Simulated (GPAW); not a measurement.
Consider TiSi2 (Cmcm).

```cif
data_structure
_symmetry_space_group_name_H-M 'P 1'
_symmetry_Int_Tables_number 1
_cell_length_a 6.9859
_cell_length_b 6.9859
_cell_length_c 3.5652
_cell_angle_alpha 90.000
_cell_angle_beta 90.000
_cell_angle_gamma 150.729
_cell_volume 85.07
loop_
_atom_site_label
_atom_site_type_symbol
_atom_site_fract_x
_atom_site_fract_y
_atom_site_fract_z
_atom_site_occupancy
Ti1 Ti 0.10312 0.89688 0.25000 1
Ti2 Ti 0.89688 0.10312 0.75000 1
Si3 Si 0.75031 0.24969 0.25000 1
Si4 Si 0.24969 0.75031 0.75000 1
Si5 Si 0.44175 0.55825 0.25000 1
Si6 Si 0.55825 0.44175 0.75000 1
```

Absorber: atom 3, with 4 Si at 2.51 Å and 4 Ti at 2.66 Å (8-fold, site symmetry m2m). Method: GPAW, LDA, excited-electron core hole (neutral cell), 12-atom cell with 5.0 Å between holes, 7×7×5 k points, dipole transitions, Gaussian full width 0.9 eV up to 4 eV, rising linearly to 3.5 eV at 25 eV.

Q: What does the Si K edge look like?

Main maxima up to 24 eV above the zero (height): 3.7 eV (1.73), 5.3 eV (1.66), 14.5 eV (0.84) and 21.3 eV (0.91). A K edge sees empty p states on the absorber. The total-energy difference is 1843.57 eV. One term is added: -14.86 eV, since the hole is spin-paired here and a spin-polarised one costs that much less in the free atom (computed apart). The photon energy is then 1828.71 eV. The tabulated edge of the element is 1839 eV. The functional leaves an error in such absolute values: in the free atom LDA prices this hole 7.8 eV below PBE (computed apart), and PBE is itself good to a few eV.

The Si K spectrum (energy from the lowest empty level; intensity scaled to a mean of 1 over the first 20 eV; polarised curves are means over the symmetry-equivalent atoms):

```tsv
E (eV)	isotropic	ε ∥ x	ε ∥ y	ε ∥ z
-2.0	0.00	0.00	0.00	0.00
-1.4	0.00	0.00	0.00	0.00
-0.8	0.02	0.02	0.01	0.03
-0.2	0.29	0.39	0.11	0.36
0.4	0.71	0.94	0.35	0.84
1.0	0.83	1.08	0.48	0.93
1.6	0.83	1.05	0.69	0.75
2.2	1.03	0.92	1.13	1.03
2.8	1.41	1.07	1.73	1.44
3.4	1.68	1.37	2.23	1.44
4.0	1.70	1.43	2.19	1.49
4.6	1.61	1.50	2.00	1.32
5.2	1.66	1.60	1.95	1.43
5.8	1.57	1.59	1.54	1.57
6.4	1.48	1.67	1.09	1.69
7.0	1.46	1.68	0.84	1.86
7.6	1.35	1.61	0.70	1.73
8.2	1.10	1.34	0.65	1.31
8.8	0.89	1.05	0.62	1.00
9.4	0.75	0.82	0.61	0.81
10.0	0.68	0.72	0.62	0.72
10.6	0.69	0.73	0.63	0.71
11.2	0.70	0.74	0.65	0.71
11.8	0.70	0.74	0.66	0.71
12.4	0.72	0.74	0.68	0.74
13.0	0.76	0.76	0.72	0.78
13.6	0.80	0.80	0.78	0.83
14.2	0.84	0.84	0.83	0.85
14.8	0.84	0.87	0.83	0.83
15.4	0.81	0.86	0.76	0.81
16.0	0.78	0.85	0.66	0.82
16.6	0.76	0.85	0.58	0.85
17.2	0.76	0.85	0.54	0.87
17.8	0.76	0.84	0.55	0.89
18.4	0.78	0.82	0.61	0.90
19.0	0.80	0.82	0.68	0.90
19.6	0.84	0.84	0.77	0.91
20.2	0.88	0.87	0.85	0.91
20.8	0.91	0.90	0.92	0.90
21.4	0.91	0.90	0.96	0.88
22.0	0.90	0.89	0.99	0.83
22.6	0.87	0.85	1.00	0.78
23.2	0.83	0.79	0.99	0.71
23.8	0.79	0.72	0.99	0.65
24.4	0.74	0.65	0.98	0.60
25.0	0.71	0.59	0.97	0.56
25.6	0.68	0.55	0.95	0.52
26.2	0.66	0.53	0.94	0.50
26.8	0.65	0.52	0.93	0.49
27.4	0.64	0.52	0.92	0.49
28.0	0.65	0.52	0.93	0.50
28.6	0.65	0.52	0.93	0.51
29.2	0.66	0.52	0.93	0.52
29.8	0.66	0.52	0.92	0.55
30.4	0.67	0.53	0.90	0.58
```

The crystal has 2 inequivalent Si sites and not all are shown here, while a measurement adds them all. The holes are only 5.0 Å apart, so the shape is probably not converged with cell size; no larger cell was run here. The structure is a computed Materials Project entry and may be a hypothetical form.

Measured cost of the runs behind these results (GPAW, LDA, TiSi2, cutoff 430 eV), all on 4 MPI ranks of Arm Neoverse V1, shared host:

| run | atoms | k-mesh | spectrum's k-mesh | empty bands | core hole | wall time |
| --- | --- | --- | --- | --- | --- | --- |
| SCF | 6 | 7×7×7 | – | – | – | 55 s |
| core-level spectrum | 12 | 5×5×4 | 7×7×5 | 124 | XCH | 6 min |

[Banner, clock and machine lines of the logs are left out without a mark of their own.]

[Logs are printed without paths, hosts, clocks, repeated set-up lines and the standing remarks that a program may print on its own settings, such as how far it seeks lower states.]

[Hosts, paths, dates, database ids (printed as entryN), source tags and the programs' standing remarks are cut or masked in the printed files.]

[Lists of maxima count a maximum above −3 eV only where it reaches 4 % of the highest in the window and stands out from its surroundings by 2 % of it (1.5 % where it reaches 55 %); shoulders and weaker maxima are passed over, and of the rest the first, up to two pre-edge ones and the few strongest are named.]
